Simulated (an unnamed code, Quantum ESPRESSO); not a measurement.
# RbBr (Pm-3m): third-order response, part 2 of 3

Which lines does RbBr (Pm-3m) show in Raman and infrared spectra?

Quantum ESPRESSO 8.0 development, patched; DFT LDA, scalar-relativistic, plane waves, PseudoDojo norm-conserving pseudopotentials.

So far. Step 2 (A first look): A gap of 3.7 eV opens on this mesh, so the crystal is taken as an insulator; the start stands at -2 GPa. Step 4 (Ground state): The cell stands at -0.045 GPa, close enough for phonons. The relaxed cell has a = 3.967 Å (conventional setting).

**5. Linear response at Γ**

At q = 0 one unit cell holds all displacements; symmetry groups them into irreducible representations that are solved one by one. The response to a field gives ε∞ and the Born charges, which polar modes need. Third-order response adds the Raman tensors.

Contents of ph.in:

```
phonons
&inputph
   prefix = 'x'
   outdir = './tmp'
   fildyn = 'g.dyn'
   tr2_ph = 1.0d-18
   epsil = .true.
   lraman = .true.
   elop = .true.
/
0.000000000000 0.000000000000 0.000000000000
```

Command:

```bash
> OMP_NUM_THREADS=1 mpirun -n 2 ph.x -nk 2 -in ph.in > ph.out
```

Log:

```text
[banners, grids, parts of the stress and lines that vanish by symmetry left out]
[banner, memory and clock lines left out]
Program PHONON v.8.0dev

     Dynamical matrices for q-points given in input
     (   1q-points):
       N         xq(1)         xq(2)         xq(3)
       1   0.000000000   0.000000000   0.000000000

     ./tmp/x.save/

     IMPORTANT: XC functional enforced from input :
     Exchange-correlation= PW
                           (   1   4   0   0   0   0   0)
     Any further DFT definition will be discarded
     Please, verify this is what you really want

     G-vector sticks info

     Reading collected, re-writing distributed wavefunctions in ./tmp/

     Number and degeneracy of irreps per q-point
       N         xq(1)         xq(2)         xq(3)   N irreps
       1   0.000000000   0.000000000   0.000000000       2
        3   3

     Calculation of q =    0.0000000   0.0000000   0.0000000

     phonons

     bravais-lattice index     =            0
     lattice parameter (alat)  =       7.4964  a.u.
     unit-cell volume          =     421.2761 (a.u.)^3
     number of atoms/cell      =            2
     number of atomic types    =            2
     kinetic-energy cut-off    =      44.0000  Ry
     charge density cut-off    =     176.0000  Ry
     convergence threshold     =      1.0E-18
     beta                      =       0.7000
     number of iterations used =            4
     Exchange-correlation= PW
                           (   1   4   0   0   0   0   0)

     celldm(1)=    7.49645  celldm(2)=    0.00000  celldm(3)=    0.00000
     celldm(4)=    0.00000  celldm(5)=    0.00000  celldm(6)=    0.00000

     crystal axes: (cart. coord. in units of alat)
               a(1) = (  1.0000  0.0000  0.0000 )
               a(2) = (  0.0000  1.0000  0.0000 )
               a(3) = (  0.0000  0.0000  1.0000 )

     reciprocal axes: (cart. coord. in units 2 pi/alat)
               b(1) = (  1.0000  0.0000  0.0000 )
               b(2) = (  0.0000  1.0000  0.0000 )
               b(3) = (  0.0000  0.0000  1.0000 )

     Atoms inside the unit cell:

     Cartesian axes

     site n.  atom      mass           positions (alat units)
        1  Rb     85.4678   tau(    1) = (    0.00000    0.00000    0.00000  )
        2  Br     79.9040   tau(    2) = (    0.50000    0.50000    0.50000  )

     Computing dynamical matrix for
                    q = (   0.0000000   0.0000000   0.0000000 )

     49 Sym.Ops. (with q -> -q+G )

     G cutoff =  250.5325  (  16663 G-vectors)     FFT grid: ( 32, 32, 32)
     number of k points=    20
                       cart. coord. in units 2pi/alat
        k(    1) = (   0.0000000   0.0000000   0.0000000), wk =   0.0092593
        k(    2) = (   0.0000000   0.0000000   0.1666667), wk =   0.0555556
        k(    3) = (   0.0000000   0.0000000   0.3333333), wk =   0.0555556
        [... further k-points left out ...]

     PseudoPot. # 1 for Rb read from file:
     ./pseudo/Rb.upf
     Pseudo is Norm-conserving + core correction, Zval =  9.0

     PseudoPot. # 2 for Br read from file:
     ./pseudo/Br.upf
     Pseudo is Norm-conserving + core correction, Zval =  7.0

     Mode symmetry, O_h (m-3m)  point group:

     Electric field:
     Dielectric constant
     Born effective charges as d Force / d E
     Raman tensor
     Electro-optic tensor

     Atomic displacements:
     There are    2 irreducible representations

     Representation     1      3 modes -  To be done

     Representation     2      3 modes -  To be done

     Alpha used in Ewald sum =   1.7000

     Electric Fields Calculation

     The passes end when |ddv_scf|^2 is under  1.7E-19 (on this mesh; tr2_ph alone asks  1.0E-18)

      iter #   1   av.it.:   5.6
      thresh= 1.000E-02 alpha_mix =  0.700 |ddv_scf|^2 =  3.234E-07

      [... iterations left out ...]
      iter #   8   av.it.:  10.0
      thresh= 8.271E-10 alpha_mix =  0.700 |ddv_scf|^2 =  5.181E-20

     End of electric fields calculation

          Dielectric constant in cartesian axis

          (       3.175877785       0.000000000       0.000000000 )
          (       0.000000000       3.175877785       0.000000000 )
          (       0.000000000       0.000000000       3.175877785 )

          Effective charges (d Force / dE) in cartesian axis without acoustic sum rule applied (asr)

           atom    1  Rb    Mean Z*:        1.22949
      Ex  (        1.22949        0.00000        0.00000 )
      Ey  (        0.00000        1.22949        0.00000 )
      Ez  (        0.00000        0.00000        1.22949 )
           atom    2  Br    Mean Z*:       -1.23353
      Ex  (       -1.23353        0.00000        0.00000 )
      Ey  (        0.00000       -1.23353        0.00000 )
      Ez  (        0.00000        0.00000       -1.23353 )

          Effective charges Sum: Mean:       -0.00404
             -0.00404        0.00000        0.00000
              0.00000       -0.00404        0.00000
              0.00000        0.00000       -0.00404

          Effective charges (d Force / dE) in cartesian axis with asr applied:
           atom    1  Rb    Mean Z*:        1.23151
      E*x (        1.23151        0.00000        0.00000 )
      E*y (        0.00000        1.23151        0.00000 )
      E*z (        0.00000        0.00000        1.23151 )
           atom    2  Br    Mean Z*:       -1.23151
      E*x (       -1.23151        0.00000        0.00000 )
      E*y (        0.00000       -1.23151        0.00000 )
      E*z (        0.00000        0.00000       -1.23151 )

     Calling punch_plot_e
     Writing on file  drho

     Computing Pc [DH,Drho] |psi>

     Derivative coefficient:  0.001000    Threshold: 1.00E-12
     Message from routine dhdrhopsi:
     some bands at k + dk did not converge to eth_ns: the Raman tensors may be inaccurate, compare with a run at another eth_ns or dek
     Non-scf  u_k: avg # of iterations = 21.4
     Non-scf Du_k: avg # of iterations = 24.9

          Dielectric constant from finite-differences

          (       3.175828719       0.000000000       0.000000000 )
          (       0.000000000       3.175828719       0.000000000 )
          (       0.000000000       0.000000000       3.175828719 )

              Electro-optic tensor is defined as
            the derivative of the dielectric tensor
              with respect to one electric field
                 units are Rydberg a.u.

            to obtain the static chi^2 multiply by 1/2

            to convert to pm/Volt multiply per 2.7502

          Electro-optic tensor in cartesian axis:

          (       0.000000000       0.000000000       0.000000000 )
          (       0.000000000       0.000000000       0.000000000 )
          (       0.000000000       0.000000000       0.000000000 )

          (       0.000000000       0.000000000      -0.000000000 )
          (       0.000000000       0.000000000       0.000000000 )
          (       0.000000000       0.000000000       0.000000000 )

          (       0.000000000       0.000000000       0.000000000 )
          (      -0.000000000       0.000000000       0.000000000 )
          (       0.000000000       0.000000000       0.000000000 )

          Electro-optic tensor: contribution #   1

          (       0.000000000       0.000000000       0.000000000 )
          (       0.000000000       0.000000000       0.000000000 )
          (       0.000000000       0.000000000       0.000000000 )

          (       0.000000000       0.000000000       0.000000000 )
          (       0.000000000       0.000000000       0.000000000 )
          (       0.000000000       0.000000000       0.000000000 )

          (       0.000000000       0.000000000       0.000000000 )
          (       0.000000000       0.000000000       0.000000000 )
          (       0.000000000       0.000000000       0.000000000 )

          Electro-optic tensor: contribution #   2

          (       0.000000000       0.000000000       0.000000000 )
          (       0.000000000       0.000000000      -0.000000000 )
          (       0.000000000       0.000000000       0.000000000 )

          (       0.000000000       0.000000000      -0.000000000 )
          (       0.000000000       0.000000000       0.000000000 )
          (       0.000000000       0.000000000       0.000000000 )

          (       0.000000000       0.000000000       0.000000000 )
          (       0.000000000       0.000000000       0.000000000 )
          (       0.000000000       0.000000000       0.000000000 )

     Computing Second order response

      iter #   1   av.it.:   6.8
      thresh= 1.000E-02 alpha_mix =  0.700 |ddv_scf|^2 =  9.990E-07

      [... iterations left out ...]
      iter #  10   av.it.:   9.4
      thresh= 5.280E-11 alpha_mix =  0.700 |ddv_scf|^2 =  5.337E-21

          Raman tensor (au^-1) in cartesian axis

           atom      1
          (       0.000000000       0.000000000       0.000000000 )
          (       0.000000000       0.000000000       0.000000000 )
          (       0.000000000       0.000000000       0.000000000 )

          (       0.000000000       0.000000000       0.000000000 )
          (       0.000000000       0.000000000       0.000000000 )
          (       0.000000000       0.000000000       0.000000000 )

          (       0.000000000       0.000000000       0.000000000 )
          (       0.000000000       0.000000000       0.000000000 )
          (       0.000000000       0.000000000       0.000000000 )

           atom      2
          (       0.000000000       0.000000000       0.000000000 )
          (       0.000000000       0.000000000      -0.000000000 )
          (       0.000000000      -0.000000000       0.000000000 )

          (       0.000000000       0.000000000      -0.000000000 )
          (       0.000000000       0.000000000       0.000000000 )
          (      -0.000000000       0.000000000       0.000000000 )

          (       0.000000000       0.000000000       0.000000000 )
          (       0.000000000       0.000000000       0.000000000 )
          (       0.000000000       0.000000000       0.000000000 )

     Raman tensor (A^2)

     atom #    1    pol.  1
      0.000000000000E+00      0.000000000000E+00      0.000000000000E+00
      0.000000000000E+00      0.000000000000E+00      0.000000000000E+00
      0.000000000000E+00      0.000000000000E+00      0.000000000000E+00
     atom #    1    pol.  2
      0.000000000000E+00      0.000000000000E+00      0.831132289137E-22
      0.000000000000E+00      0.000000000000E+00      0.000000000000E+00
[...]
atom #    1    pol.  3
[...]
atom #    2    pol.  1
[...]
atom #    2    pol.  2
[...]
atom #    2    pol.  3
[...]
0.000000000000E+00      0.000000000000E+00      0.000000000000E+00

     Representation #   1 modes #   1   2   3

     Self-consistent Calculation

     The passes end when |ddv_scf|^2 is under  1.7E-19 (on this mesh; tr2_ph alone asks  1.0E-18)

      iter #   1   av.it.:   5.3
      thresh= 1.000E-02 alpha_mix =  0.700 |ddv_scf|^2 =  4.243E-07

      [... iterations left out ...]
      iter #   8   av.it.:  10.1
      thresh= 5.958E-10 alpha_mix =  0.700 |ddv_scf|^2 =  5.738E-20

     End of self-consistent calculation

     Convergence has been achieved

     Representation #   2 modes #   4   5   6

     Self-consistent Calculation

     The passes end when |ddv_scf|^2 is under  1.7E-19 (on this mesh; tr2_ph alone asks  1.0E-18)

      iter #   1   av.it.:   5.8
      thresh= 1.000E-02 alpha_mix =  0.700 |ddv_scf|^2 =  8.734E-07

      [... iterations left out ...]
      iter #   8   av.it.:   9.8
      thresh= 7.192E-10 alpha_mix =  0.700 |ddv_scf|^2 =  9.819E-20

     End of self-consistent calculation

     Convergence has been achieved

     Number of q in the star =    1
     List of q in the star:
          1   0.000000000   0.000000000   0.000000000

          Dielectric constant in cartesian axis

          (       3.175877785       0.000000000       0.000000000 )
          (       0.000000000       3.175877785       0.000000000 )
          (       0.000000000       0.000000000       3.175877785 )

          Effective charges (d Force / dE) in cartesian axis without acoustic sum rule applied (asr)

           atom    1  Rb    Mean Z*:        1.22949
      Ex  (        1.22949        0.00000        0.00000 )
      Ey  (        0.00000        1.22949        0.00000 )
      Ez  (        0.00000        0.00000        1.22949 )
           atom    2  Br    Mean Z*:       -1.23353
      Ex  (       -1.23353        0.00000        0.00000 )
      Ey  (        0.00000       -1.23353        0.00000 )
      Ez  (        0.00000        0.00000       -1.23353 )

          Effective charges Sum: Mean:       -0.00404
             -0.00404        0.00000        0.00000
              0.00000       -0.00404        0.00000
              0.00000        0.00000       -0.00404

          Effective charges (d Force / dE) in cartesian axis with asr applied:
           atom    1  Rb    Mean Z*:        1.23151
      E*x (        1.23151        0.00000        0.00000 )
      E*y (        0.00000        1.23151        0.00000 )
      E*z (        0.00000        0.00000        1.23151 )
           atom    2  Br    Mean Z*:       -1.23151
      E*x (       -1.23151        0.00000        0.00000 )
      E*y (        0.00000       -1.23151        0.00000 )
      E*z (        0.00000        0.00000       -1.23151 )

     Diagonalizing the dynamical matrix

     q = (    0.000000000   0.000000000   0.000000000 )

 **************************************************************************
     freq (    1) =       0.004173 [THz] =       0.139209 [cm-1]
     freq (    2) =       0.004173 [THz] =       0.139209 [cm-1]
     freq (    3) =       0.004173 [THz] =       0.139209 [cm-1]
     freq (    4) =       2.661308 [THz] =      88.771685 [cm-1]
     freq (    5) =       2.661308 [THz] =      88.771685 [cm-1]
     freq (    6) =       2.661308 [THz] =      88.771685 [cm-1]
 **************************************************************************

     Mode symmetry, O_h (m-3m)  point group:

     freq (   1-   3) =          0.1  [cm-1]   --> T_1u G_15  G_4- I
     freq (   4-   6) =         88.8  [cm-1]   --> T_1u G_15  G_4- I
```

This step gave:

```yaml
miss_of_the_charge_sum_rule: 0.004040 e
largest_acoustic_frequency_at_the_zone_centre_before_the_sum_rule: 0.14 cm⁻¹
highest_optical_zone_centre_mode_no_lo_to_term: 88.77 cm⁻¹
lowest_optical_zone_centre_mode: 88.77 cm⁻¹
mean_high_frequency_dielectric_constant: 3.176
largest_born_charge_in_size_third_of_the_trace: 1.234 e
```

Born charge (rows field, columns displacement), before the sum rule (e), principal values of the symmetric part by kind of site:

| atom | atoms with these values | low | middle | high | mean |
| --- | --- | --- | --- | --- | --- |
| Rb1 | 1 | 1.23 | 1.23 | 1.23 | 1.23 |
| Br2 | 1 | -1.23 | -1.23 | -1.23 | -1.23 |

In full for Br2:

```
-1.23  0.00  0.00
 0.00 -1.23  0.00
 0.00  0.00 -1.23
```

High-frequency dielectric tensor:

```
3.18 0.00 0.00
0.00 3.18 0.00
0.00 0.00 3.18
```

The acoustic modes at Γ come out as far as 0.1 cm⁻¹ from zero, where they should vanish, a small numerical error; the Born charges miss their sum rule by 0.0040 e, which is good.

**6. Modes with the sum rule**

A rigid shift of the crystal must cost nothing, but grids and finite bases break this; the acoustic sum rule is imposed before the matrix is diagonalised again. With Born charges the intensities follow, and the static dielectric tensor.

Contents of dynmat.in:

```
&input
   fildyn = 'g.dyn'
   asr = 'simple'
   fileig = 'dynmat.eig'
   lperm = .true.
/
```

Command:

```bash
> dynmat.x -in dynmat.in > dynmat.out
```

Log:

```text
[banner, memory and clock lines left out]
Program DYNMAT v.8.0dev

     Reading Dynamical Matrix from file g.dyn
     ...Force constants read
     ...epsilon and Z* read
     ...Raman cross sections read
     A direction for q was not specified:TO-LO splitting will be absent

     Polarizability (A^3 units)
     multiply by 0.579612 for Clausius-Mossotti correction (not under assume_isolated = 'mt')
        10.809232    0.000000    0.000000
         0.000000   10.809232    0.000000
         0.000000    0.000000   10.809232

     IR activities are in (D/A)^2/amu units

# mode   [cm-1]    [THz]      IR
    1      0.00    0.0000    0.0000
    2      0.00    0.0000    0.0000
    3      0.00    0.0000    0.0000
    4     88.77    2.6613    0.8473
    5     88.77    2.6613    0.8473
    6     88.77    2.6613    0.8473

Electronic dielectric permittivity tensor (relative, adimensional)
         3.175878    0.000000    0.000000
         0.000000    3.175878    0.000000
         0.000000    0.000000    3.175878

 ... with zone-center polar mode contributions
         6.849291    0.000000    0.000000
         0.000000    6.849291    0.000000
         0.000000    0.000000    6.849291
```

This step gave:

```yaml
mean_static_dielectric_constant: 6.849
```

Unit eigenvectors of the mass-weighted matrix after the sum rule; no LO-TO term. Modes at Γ, with each element's share of the kinetic energy:

| mode | frequency (cm⁻¹) | symmetry | Rb % | Br % |
| --- | --- | --- | --- | --- |
| 1 | 0.0 | acoustic | 52 | 48 |
| 2 | 0.0 | acoustic | 52 | 48 |
| 3 | 0.0 | acoustic | 52 | 48 |
| 4 | 88.8 | T1u | 48 | 52 |
| 5 | 88.8 | T1u | 48 | 52 |
| 6 | 88.8 | T1u | 48 | 52 |

Displacements in mode 5 (88.8 cm⁻¹), the largest set to 1:
```
Rb1  0.00  0.00 -0.93
Br2  0.00  0.00  1.00
```

Degenerate modes summed, no LO-TO term. Infrared lines, with heights relative to the strongest:

| position (cm⁻¹) | lines merged | label | IR intensity, relative |
| --- | --- | --- | --- |
| 89 | 3 | T1u | 100 |

Static dielectric tensor (ions relaxed, fixed cell):

```
6.85 0.00 0.00
0.00 6.85 0.00
0.00 0.00 6.85
```

The rule moves no optical mode by more than 0.1 cm⁻¹.

**7. Sum rules set otherwise (asr no)**

Without the rule the raw error of the acoustic modes shows.

Contents of dynmat.in:

```
&input
   fildyn = 'g.dyn'
   asr = 'no'
   fileig = 'dynmat.eig'
   lperm = .true.
/
```

Command:

```bash
> dynmat.x -in dynmat.in > dynmat.out
```

Log:

```text
[banner, memory and clock lines left out]
Program DYNMAT v.8.0dev

     Reading Dynamical Matrix from file g.dyn
     ...Force constants read
     ...epsilon and Z* read
     ...Raman cross sections read
     A direction for q was not specified:TO-LO splitting will be absent

     Polarizability (A^3 units)
     multiply by 0.579612 for Clausius-Mossotti correction (not under assume_isolated = 'mt')
        10.809232    0.000000    0.000000
         0.000000   10.809232    0.000000
         0.000000    0.000000   10.809232

     IR activities are in (D/A)^2/amu units

# mode   [cm-1]    [THz]      IR
    1      0.14    0.0042    0.0000
    2      0.14    0.0042    0.0000
    3      0.14    0.0042    0.0000
    4     88.77    2.6613    0.8474
    5     88.77    2.6613    0.8474
    6     88.77    2.6613    0.8474

Electronic dielectric permittivity tensor (relative, adimensional)
         3.175878    0.000000    0.000000
         0.000000    3.175878    0.000000
         0.000000    0.000000    3.175878

 ... with zone-center polar mode contributions
         6.849678    0.000000    0.000000
         0.000000    6.849678    0.000000
         0.000000    0.000000    6.849678
```

Numbers from this step:

```
mean static dielectric constant : 6.850
```

Zone-centre frequencies as printed; negative means imaginary. Modes:

| mode | frequency (cm⁻¹) |
| --- | --- |
| 1 | 0.14 |
| 2 | 0.14 |
| 3 | 0.14 |
| 4 | 88.77 |
| 5 | 88.77 |
| 6 | 88.77 |

Against the first rule no mode moves by more than 0.2 cm⁻¹.

(Part 2 of 3 ends here.)

[Host names and launcher messages were left out of these logs when they were recorded.]

[Logs are printed without paths, hosts, clocks, repeated set-up lines and the standing remarks that a program may print on its own settings, such as how far it seeks lower states.]

[Hosts, paths, dates, database ids (printed as entryN), source tags and the programs' standing remarks are cut or masked in the printed files.]
